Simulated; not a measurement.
**PbSe (Clausthalite): convergence and level of theory in optics**

Settings are changed, step by step, from a base run on PbSe (Clausthalite).

Method: DFT, PBE, plane-wave PAW, default files, scalar-relativistic, independent-particle optical response without local fields.

This is a report of a sequence of runs, with most program output left out.

## (1) The starting structure

It takes space group Fm-3m (No. 225, cubic). Conventional cell: a = 6.121 Å, b = 6.121 Å, c = 6.121 Å, α = 90.00°, β = 90.00°, γ = 90.00°. Pb has 6 Se at 3.06 Å nearest. Nearest to Se lie 6 Pb at 3.06 Å. Farther neighbours and most contacts between anions are not listed.

## (2) Spectrum

The spectrum is a sum over vertical transitions between filled and empty bands at the fixed density, so many empty bands are needed.

Input file input.yaml:

```yaml
crystal:
  lattice:
    - [0.0, 3.06065, 3.06065]
    - [3.06065, 0.0, 3.06065]
    - [3.06065, 3.06065, 0.0]
  atoms:
    - { symbol: Pb, position: [0.0, 0.0, 0.0] }
    - { symbol: Se, position: [0.5, 0.5, 0.5] }
kpoints:
  mp_grid: { grid: [6, 6, 6] }
scf:
  occupations: { method: gaussian, width: 0.02 }
hamiltonian:
  xc: pbe
  pseudopotentials: { kind: paw }
output:
  optics:
    e_range: [0, 20]
    de: 0.05
    sigma: 0.1
    nscf_kmesh: { grid: [10, 10, 10] }
    bands: { spectra_wanted_up_to: 20 }
```

Command:

```
> dft run input.yaml --threads 4 --pin off --max-ram 8192MiB --backend cpu --events-out ev --progress --plain --runs-dir out
```

It took 9 s on 4 threads of Arm Neoverse V1, shared host; peak memory 0.81 GiB; 33 s of CPU time.

Read-outs, printed or worked out from the files:

```
electronic dielectric constant ε∞, mean over x, y and z (by symmetry where fewer were run)                                                          : 22.88
absorption onset, first axis (α over 10⁴ cm⁻¹, or the direct gap if that lies higher)                                                               : 0.5419 eV
main peak of Im epsilon, first axis                                                                                                                 : 2.546 eV
centre of weight of the strongest loss peak in the window                                                                                           : 14.91 eV
photocurrent from vertical transitions in a film 500 nm thick on a perfect mirror (two passes), AM1.5G, no front reflection, all carriers collected : 64.36 mA/cm²
least direct gap on the mesh                                                                                                                        : 0.2874 eV
bands summed                                                                                                                                        : 45
spectra valid up to                                                                                                                                 : 29.50 eV
program's estimate of the k-sum error in Im epsilon                                                                                                 : 0.29 %
electrons in the f-sum                                                                                                                              : 19.58
```

Table of Im ε, any direction by photon energy; read off at these points:

| photon energy (eV) | Im ε, any direction |
| --- | --- |
| 0.0 | 0 |
| 0.5 | 1.66 |
| 1.0 | 4.33 |
| 1.5 | 10.9 |
| 2.0 | 24.7 |
| 2.5 | 52.2 |
| 3.0 | 24.0 |
| 3.5 | 14.7 |
| 4.0 | 8.16 |
| 4.5 | 4.95 |
| 5.0 | 3.42 |
| 5.5 | 2.80 |
| 6.0 | 2.46 |
| 6.5 | 2.69 |
| 7.0 | 4.20 |
| 7.5 | 2.92 |
| 8.0 | 4.76 |
| 8.5 | 2.94 |
| 9.0 | 2.13 |
| 9.5 | 2.17 |
| 10.0 | 2.15 |
| 10.5 | 1.75 |
| 11.0 | 1.56 |
| 11.5 | 1.35 |
| 12.0 | 1.15 |
| 12.5 | 0.946 |
| 13.0 | 0.831 |
| 13.5 | 0.613 |
| 14.0 | 0.448 |
| 14.5 | 0.390 |
| 15.0 | 0.348 |
| 15.5 | 0.312 |
| 16.0 | 0.333 |
| 16.5 | 0.325 |
| 17.0 | 0.319 |
| 17.5 | 0.317 |
| 18.0 | 0.507 |
| 18.5 | 0.649 |
| 19.0 | 0.650 |
| 19.5 | 0.507 |
| 20.0 | 0.464 |

The Im ε, any direction has its highest peak at 2.55 eV. 

## (3) Functional r2SCAN

Against step 2, at the same geometry, the functional and the cutoff change.

One rung up from the GGA: a meta-GGA.

This step: DFT, r2SCAN, plane-wave PAW, default files, scalar-relativistic, independent-particle optical response without local fields.

Changes to input.yaml since step 2:

```diff
@@ -13,3 +13,3 @@
 hamiltonian:
-  xc: pbe
+  xc: r2scan
   pseudopotentials: { kind: paw }
```

Total energies of two functionals don't compare. The cutoff isn't typed and follows the default for these files.

Elapsed: 17 s, on 4 threads; peak memory 0.96 GiB.

Read-outs, printed or worked out from the files:

| Item | Value |
| --- | --- |
| electronic dielectric constant ε∞, mean over x, y and z (by symmetry where fewer were run) | 17.62 |
| absorption onset, first axis (α over 10⁴ cm⁻¹, or the direct gap if that lies higher) | 0.8440 eV |
| main peak of Im epsilon, first axis | 2.904 eV |
| centre of weight of the strongest loss peak in the window | 15.53 eV |
| photocurrent from vertical transitions in a film 500 nm thick on a perfect mirror (two passes), AM1.5G, no front reflection, all carriers collected | 55.52 mA/cm² |
| least direct gap on the mesh | 0.5732 eV |
| spectra valid up to | 30.71 eV |
| program's estimate of the k-sum error in Im epsilon | 0.3 % |
| electrons in the f-sum | 20.54 |

The runs together. Im ε against photon energy; read off at these points:

| photon energy (eV) | base run | functional r2SCAN |
| --- | --- | --- |
| 0.00 | 0 | 0 |
| 0.50 | 1.66 | 0.0647 |
| 1.00 | 4.33 | 1.52 |
| 1.50 | 10.9 | 4.39 |
| 2.00 | 24.7 | 11.9 |
| 2.50 | 52.2 | 28.7 |
| 2.90 | 29.1 | 44.3 |
| 3.00 | 24.0 | 42.8 |
| 3.50 | 14.7 | 17.8 |
| 4.00 | 8.16 | 12.0 |
| 4.50 | 4.95 | 6.89 |
| 5.00 | 3.42 | 4.46 |
| 5.50 | 2.80 | 3.14 |
| 6.00 | 2.46 | 2.76 |
| 6.50 | 2.69 | 2.33 |
| 7.00 | 4.20 | 2.59 |
| 7.50 | 2.92 | 3.92 |
| 8.00 | 4.76 | 2.75 |
| 8.50 | 2.94 | 4.48 |
| 9.00 | 2.13 | 2.69 |
| 9.50 | 2.17 | 2.21 |
| 10.00 | 2.15 | 2.14 |
| 10.50 | 1.75 | 2.2 |
| 11.00 | 1.56 | 1.78 |
| 11.50 | 1.35 | 1.53 |
| 12.00 | 1.15 | 1.37 |
| 12.50 | 0.946 | 1.18 |
| 13.00 | 0.831 | 1.00 |
| 13.50 | 0.613 | 0.867 |
| 14.00 | 0.448 | 0.695 |
| 14.50 | 0.390 | 0.489 |
| 15.00 | 0.348 | 0.424 |
| 15.50 | 0.312 | 0.372 |
| 16.00 | 0.333 | 0.337 |
| 16.50 | 0.325 | 0.327 |
| 17.00 | 0.319 | 0.332 |
| 17.50 | 0.317 | 0.317 |
| 18.00 | 0.507 | 0.274 |
| 18.50 | 0.649 | 0.366 |
| 19.00 | 0.650 | 0.511 |
| 19.50 | 0.507 | 0.695 |
| 20.00 | 0.464 | 0.618 |

ε∞ goes from 22.9 to 17.6, the least direct gap goes from 0.287 to 0.573 eV, the onset goes from 0.542 to 0.844 eV and the main peak goes from 2.55 to 2.90 eV, at 1.9 times the base run's time.

## (4) Functional LDA

Another local or semilocal functional on the same cell shows how much of the result is the choice of functional.

This step: DFT, LDA, plane-wave PAW, default files, scalar-relativistic, independent-particle optical response without local fields.

Changes to input.yaml since step 3:

```diff
@@ -13,3 +13,3 @@
 hamiltonian:
-  xc: r2scan
+  xc: lda
   pseudopotentials: { kind: paw }
```

The job ended after 19 s (4 threads; peak memory 0.8 GiB).

Read-outs, printed or worked out from the files:

```
electronic dielectric constant ε∞, mean over x, y and z (by symmetry where fewer were run)                                                          : 26.31
absorption onset, first axis (α over 10⁴ cm⁻¹, or the direct gap if that lies higher)                                                               : 0.4279 eV
main peak of Im epsilon, first axis                                                                                                                 : 2.424 eV
centre of weight of the strongest loss peak in the window                                                                                           : 14.83 eV
photocurrent from vertical transitions in a film 500 nm thick on a perfect mirror (two passes), AM1.5G, no front reflection, all carriers collected : 66.32 mA/cm²
least direct gap on the mesh                                                                                                                        : 0.1844 eV
spectra valid up to                                                                                                                                 : 29.49 eV
program's estimate of the k-sum error in Im epsilon                                                                                                 : 0.25 %
electrons in the f-sum                                                                                                                              : 19.55
```

The runs together. Im ε against photon energy; read off at these points:

| photon energy (eV) | base run | functional LDA |
| --- | --- | --- |
| 0.00 | 0 | 0 |
| 0.50 | 1.66 | 2.65 |
| 1.00 | 4.33 | 6.15 |
| 1.50 | 10.9 | 14.0 |
| 2.00 | 24.7 | 33.4 |
| 2.40 | 47.7 | 56.6 |
| 2.50 | 52.2 | 54.7 |
| 3.00 | 24.0 | 20.5 |
| 3.50 | 14.7 | 13.1 |
| 4.00 | 8.16 | 7.21 |
| 4.50 | 4.95 | 4.48 |
| 5.00 | 3.42 | 3.12 |
| 5.50 | 2.80 | 2.77 |
| 6.00 | 2.46 | 2.36 |
| 6.50 | 2.69 | 2.73 |
| 7.00 | 4.20 | 3.69 |
| 7.50 | 2.92 | 3.34 |
| 8.00 | 4.76 | 4.46 |
| 8.50 | 2.94 | 2.80 |
| 9.00 | 2.13 | 2.07 |
| 9.50 | 2.17 | 2.13 |
| 10.00 | 2.15 | 2.1 |
| 10.50 | 1.75 | 1.72 |
| 11.00 | 1.56 | 1.53 |
| 11.50 | 1.35 | 1.31 |
| 12.00 | 1.15 | 1.12 |
| 12.50 | 0.946 | 0.936 |
| 13.00 | 0.831 | 0.821 |
| 13.50 | 0.613 | 0.639 |
| 14.00 | 0.448 | 0.439 |
| 14.50 | 0.390 | 0.378 |
| 15.00 | 0.348 | 0.342 |
| 15.50 | 0.312 | 0.310 |
| 16.00 | 0.333 | 0.330 |
| 16.50 | 0.325 | 0.333 |
| 17.00 | 0.319 | 0.331 |
| 17.50 | 0.317 | 0.375 |
| 18.00 | 0.507 | 0.598 |
| 18.50 | 0.649 | 0.722 |
| 19.00 | 0.650 | 0.597 |
| 19.50 | 0.507 | 0.490 |
| 20.00 | 0.464 | 0.462 |

ε∞ goes from 22.9 to 26.3, the least direct gap goes from 0.287 to 0.184 eV, the onset goes from 0.542 to 0.428 eV and the main peak goes from 2.55 to 2.42 eV, at 2.1 times the base run's time.

## (5) Functional PBEsol

The geometry of step 2 again, with the functional changed.

This step: DFT, PBEsol, plane-wave PAW, default files, scalar-relativistic, independent-particle optical response without local fields.

Changes to input.yaml since step 4:

```diff
@@ -13,3 +13,3 @@
 hamiltonian:
-  xc: lda
+  xc: pbesol
   pseudopotentials: { kind: paw }
```

Run time: 19 s. Hardware: 4 threads; peak memory 0.8 GiB.

Numbers from this step:

* electronic dielectric constant ε∞, mean over x, y and z (by symmetry where fewer were run): 25.20
* absorption onset, first axis (α over 10⁴ cm⁻¹, or the direct gap if that lies higher): 0.4454 eV
* main peak of Im epsilon, first axis: 2.482 eV
* centre of weight of the strongest loss peak in the window: 14.85 eV
* photocurrent from vertical transitions in a film 500 nm thick on a perfect mirror (two passes), AM1.5G, no front reflection, all carriers collected: 66.05 mA/cm²
* least direct gap on the mesh: 0.2008 eV
* spectra valid up to: 29.42 eV
* program's estimate of the k-sum error in Im epsilon: 0.24 %
* electrons in the f-sum: 19.51

The Im ε has structure finer than the step of the table below, so its rows give means over 1 eV, whole bins alone (the curve runs from 0 to 20 eV). Peaks (eV: height): base run 2.5: 52.8; functional PBEsol 2.5: 54.5.

The runs together. Im ε against photon energy; means over each step:

| photon energy (eV) | base run | functional PBEsol |
| --- | --- | --- |
| 1 | 4.89 | 6.30 |
| 2 | 27.5 | 31.4 |
| 3 | 29.3 | 27.4 |
| 4 | 8.75 | 8.25 |
| 5 | 3.56 | 3.48 |
| 6 | 2.59 | 2.69 |
| 7 | 3.11 | 3.26 |
| 8 | 3.79 | 3.75 |
| 9 | 2.42 | 2.33 |
| 10 | 2.04 | 1.98 |
| 11 | 1.53 | 1.48 |
| 12 | 1.15 | 1.11 |
| 13 | 0.811 | 0.790 |
| 14 | 0.463 | 0.448 |
| 15 | 0.345 | 0.336 |
| 16 | 0.323 | 0.319 |
| 17 | 0.310 | 0.316 |
| 18 | 0.503 | 0.551 |
| 19 | 0.623 | 0.603 |

ε∞ goes from 22.9 to 25.2, the least direct gap goes from 0.287 to 0.201 eV, the onset goes from 0.542 to 0.445 eV and the main peak goes from 2.55 to 2.48 eV, at 2.1 times the base run's time.

## (6) Spin-orbit coupling

Does spin-orbit coupling matter here? It needs spinor wave functions, so it costs several times more.

This step: DFT, PBE, plane-wave PAW, default files, with spin-orbit coupling, independent-particle optical response without local fields.

Changes to input.yaml since step 5:

```diff
@@ -13,4 +13,7 @@
 hamiltonian:
-  xc: pbesol
-  pseudopotentials: { kind: paw }
+  xc: pbe
+  pseudopotentials: { kind: paw_fr }
+magnetization:
+  noncollinear: true
+  spin_orbit: true
 output:
```

Wall time 75 s (4 threads); peak memory 1.9 GiB.

Numbers from this step:

- electronic dielectric constant ε∞, mean over x, y and z (by symmetry where fewer were run): 39.73
- absorption onset, first axis (α over 10⁴ cm⁻¹, or the direct gap if that lies higher): 0.1989 eV
- main peak of Im epsilon, first axis: 2.294 eV
- centre of weight of the strongest loss peak in the window: 14.86 eV
- photocurrent from vertical transitions in a film 500 nm thick on a perfect mirror (two passes), AM1.5G, no front reflection, all carriers collected: 68.94 mA/cm²
- least direct gap on the mesh: 0.1974 eV
- bands summed: 89
- spectra valid up to: 29.72 eV
- program's estimate of the k-sum error in Im epsilon: 0.39 %
- electrons in the f-sum: 19.31

The runs together. The Im ε by photon energy; read off at these points:

| photon energy (eV) | base run | spin-orbit coupling |
| --- | --- | --- |
| 0.00 | 0 | 0 |
| 0.50 | 1.66 | 13.6 |
| 1.00 | 4.33 | 18.6 |
| 1.50 | 10.9 | 20.1 |
| 2.00 | 24.7 | 34.7 |
| 2.30 | 41.8 | 44.1 |
| 2.50 | 52.2 | 37.2 |
| 3.00 | 24.0 | 16.6 |
| 3.50 | 14.7 | 10.4 |
| 4.00 | 8.16 | 7.85 |
| 4.50 | 4.95 | 5.25 |
| 5.00 | 3.42 | 3.84 |
| 5.50 | 2.80 | 3.03 |
| 6.00 | 2.46 | 2.53 |
| 6.50 | 2.69 | 2.51 |
| 7.00 | 4.20 | 2.63 |
| 7.50 | 2.92 | 3.80 |
| 8.00 | 4.76 | 4.50 |
| 8.50 | 2.94 | 2.89 |
| 9.00 | 2.13 | 2.48 |
| 9.50 | 2.17 | 2.21 |
| 10.00 | 2.15 | 1.71 |
| 10.50 | 1.75 | 1.71 |
| 11.00 | 1.56 | 1.49 |
| 11.50 | 1.35 | 1.31 |
| 12.00 | 1.15 | 1.26 |
| 12.50 | 0.946 | 0.964 |
| 13.00 | 0.831 | 0.908 |
| 13.50 | 0.613 | 0.674 |
| 14.00 | 0.448 | 0.499 |
| 14.50 | 0.390 | 0.422 |
| 15.00 | 0.348 | 0.369 |
| 15.50 | 0.312 | 0.330 |
| 16.00 | 0.333 | 0.364 |
| 16.50 | 0.325 | 0.400 |
| 17.00 | 0.319 | 0.466 |
| 17.50 | 0.317 | 0.394 |
| 18.00 | 0.507 | 0.527 |
| 18.50 | 0.649 | 0.516 |
| 19.00 | 0.650 | 0.561 |
| 19.50 | 0.507 | 0.625 |
| 20.00 | 0.464 | 0.702 |

ε∞ goes from 22.9 to 39.7, the least direct gap goes from 0.287 to 0.197 eV, the onset goes from 0.542 to 0.199 eV and the main peak goes from 2.55 to 2.29 eV, at 8.3 times the base run's time.

## (7) Norm-conserving files

Norm-conserving potentials need a higher cutoff and treat the core region otherwise than PAW, so they check the potentials.

This step: DFT, PBE, plane waves, norm-conserving files, scalar-relativistic, independent-particle optical response without local fields.

Changes to input.yaml since step 6:

```diff
@@ -14,6 +14,3 @@
   xc: pbe
-  pseudopotentials: { kind: paw_fr }
-magnetization:
-  noncollinear: true
-  spin_orbit: true
+  pseudopotentials: { kind: nc }
 output:
```

Run time: 21 s. Hardware: 4 threads; peak memory 1.1 GiB.

This step gave:

| Item | Value |
| --- | --- |
| electronic dielectric constant ε∞, mean over x, y and z (by symmetry where fewer were run) | 22.74 |
| absorption onset, first axis (α over 10⁴ cm⁻¹, or the direct gap if that lies higher) | 0.5450 eV |
| main peak of Im epsilon, first axis | 2.552 eV |
| centre of weight of the strongest loss peak in the window | 14.77 eV |
| photocurrent from vertical transitions in a film 500 nm thick on a perfect mirror (two passes), AM1.5G, no front reflection, all carriers collected | 64.28 mA/cm² |
| least direct gap on the mesh | 0.2917 eV |
| bands summed | 46 |
| spectra valid up to | 31.11 eV |
| program's estimate of the k-sum error in Im epsilon | 0.3 % |
| electrons in the f-sum | 20.97 |

The runs together. Im ε against photon energy; read off at these points:

| photon energy (eV) | base run | norm-conserving files |
| --- | --- | --- |
| 0.0 | 0 | 0 |
| 0.5 | 1.66 | 1.64 |
| 1.0 | 4.33 | 4.27 |
| 1.5 | 10.9 | 10.7 |
| 2.0 | 24.7 | 24.4 |
| 2.5 | 52.2 | 51.8 |
| 3.0 | 24.0 | 24.2 |
| 3.5 | 14.7 | 14.7 |
| 4.0 | 8.16 | 8.17 |
| 4.5 | 4.95 | 4.94 |
| 5.0 | 3.42 | 3.41 |
| 5.5 | 2.80 | 2.79 |
| 6.0 | 2.46 | 2.45 |
| 6.5 | 2.69 | 2.68 |
| 7.0 | 4.20 | 4.17 |
| 7.5 | 2.92 | 2.88 |
| 8.0 | 4.76 | 4.70 |
| 8.5 | 2.94 | 2.90 |
| 9.0 | 2.13 | 2.07 |
| 9.5 | 2.17 | 2.16 |
| 10.0 | 2.15 | 2.14 |
| 10.5 | 1.75 | 1.74 |
| 11.0 | 1.56 | 1.53 |
| 11.5 | 1.35 | 1.32 |
| 12.0 | 1.15 | 1.12 |
| 12.5 | 0.946 | 0.927 |
| 13.0 | 0.831 | 0.812 |
| 13.5 | 0.613 | 0.603 |
| 14.0 | 0.448 | 0.432 |
| 14.5 | 0.390 | 0.376 |
| 15.0 | 0.348 | 0.335 |
| 15.5 | 0.312 | 0.299 |
| 16.0 | 0.333 | 0.320 |
| 16.5 | 0.325 | 0.314 |
| 17.0 | 0.319 | 0.311 |
| 17.5 | 0.317 | 0.306 |
| 18.0 | 0.507 | 0.497 |
| 18.5 | 0.649 | 0.642 |
| 19.0 | 0.650 | 0.654 |
| 19.5 | 0.507 | 0.511 |
| 20.0 | 0.464 | 0.466 |

ε∞ goes from 22.9 to 22.7, the least direct gap goes from 0.287 to 0.292 eV, the onset goes from 0.542 to 0.545 eV and the main peak stays at 2.55 eV, at 2.3 times the base run's time.

## (8) The ladder

Times are for 4 threads of Arm Neoverse V1, shared host. The runs compared:

| no. | run | electronic dielectric constant ε∞, mean over x, y and z (by symmetry where fewer were run) | least direct gap on the mesh (eV) | absorption onset, first axis (α over 10⁴ cm⁻¹, or the direct gap if that lies higher) (eV) | main peak of Im epsilon, first axis (eV) | time | memory (GiB) |
| --- | --- | --- | --- | --- | --- | --- | --- |
| 1 | spectrum | 22.88 | 0.2874 | 0.5419 | 2.546 | 9 s | 0.81 |
| 2 | functional r2SCAN | 17.62 | 0.5732 | 0.8440 | 2.904 | 17 s | 0.96 |
| 3 | functional LDA | 26.31 | 0.1844 | 0.4279 | 2.424 | 19 s | 0.8 |
| 4 | functional PBEsol | 25.20 | 0.2008 | 0.4454 | 2.482 | 19 s | 0.80 |
| 5 | spin-orbit coupling | 39.73 | 0.1974 | 0.1989 | 2.294 | 75 s | 1.9 |
| 6 | norm-conserving files | 22.74 | 0.2917 | 0.5450 | 2.552 | 21 s | 1.1 |

## (9) Outcome

```yaml
electronic_dielectric_constant_eps_infinity_mean_over_x_y_and_z_by_symmetry_where_fewer_were_run_independent_particles: 22.9
absorption_onset_first_axis_alpha_over_1e4_cm_minus1_or_the_direct_gap_if_that_lies_higher: 0.542 eV
main_peak_of_im_epsilon_first_axis: 2.55 eV
centre_of_weight_of_the_strongest_loss_peak_in_the_window_first_axis: 14.9 eV
photocurrent_from_vertical_transitions_in_a_film_500_nm_thick_on_a_perfect_mirror_two_passes_am1p5g_no_front_reflection_all_carriers_collected: 64.4 mA/cm²
```

What this shows: ε∞ moves most in “spin-orbit coupling” (+74 %), “functional r2SCAN” (-23 %) and “functional LDA” (+15 %). It changes by under 1 % in “norm-conserving files”. The absorption coefficient passes 10⁴ cm⁻¹ at 0.54 eV, in the infrared, so it absorbs across the visible. Across the runs of step 8 the electronic dielectric constant ε∞, mean over x, y and z (by symmetry where fewer were run) runs from 17.6 (functional r2SCAN) to 39.7 (spin-orbit coupling), while the wall time spans a factor of 8.3. Excitons and phonon-assisted transitions are missing, and so are local fields; PBE gaps are as a rule too small, which pulls the onset down and ε∞ up, while the missing spin-orbit coupling works the other way with such heavy atoms. In the base run ε includes the program's bounded estimate of what the bands above those summed add. Spin-orbit coupling is left out of the base run although heavy atoms are present.

[Logs are printed without paths, hosts, clocks, repeated set-up lines and the standing remarks that a program may print on its own settings, such as how far it seeks lower states.]

[Hosts, paths, dates, database ids (printed as entryN), source tags and the programs' standing remarks are cut or masked in the printed files.]
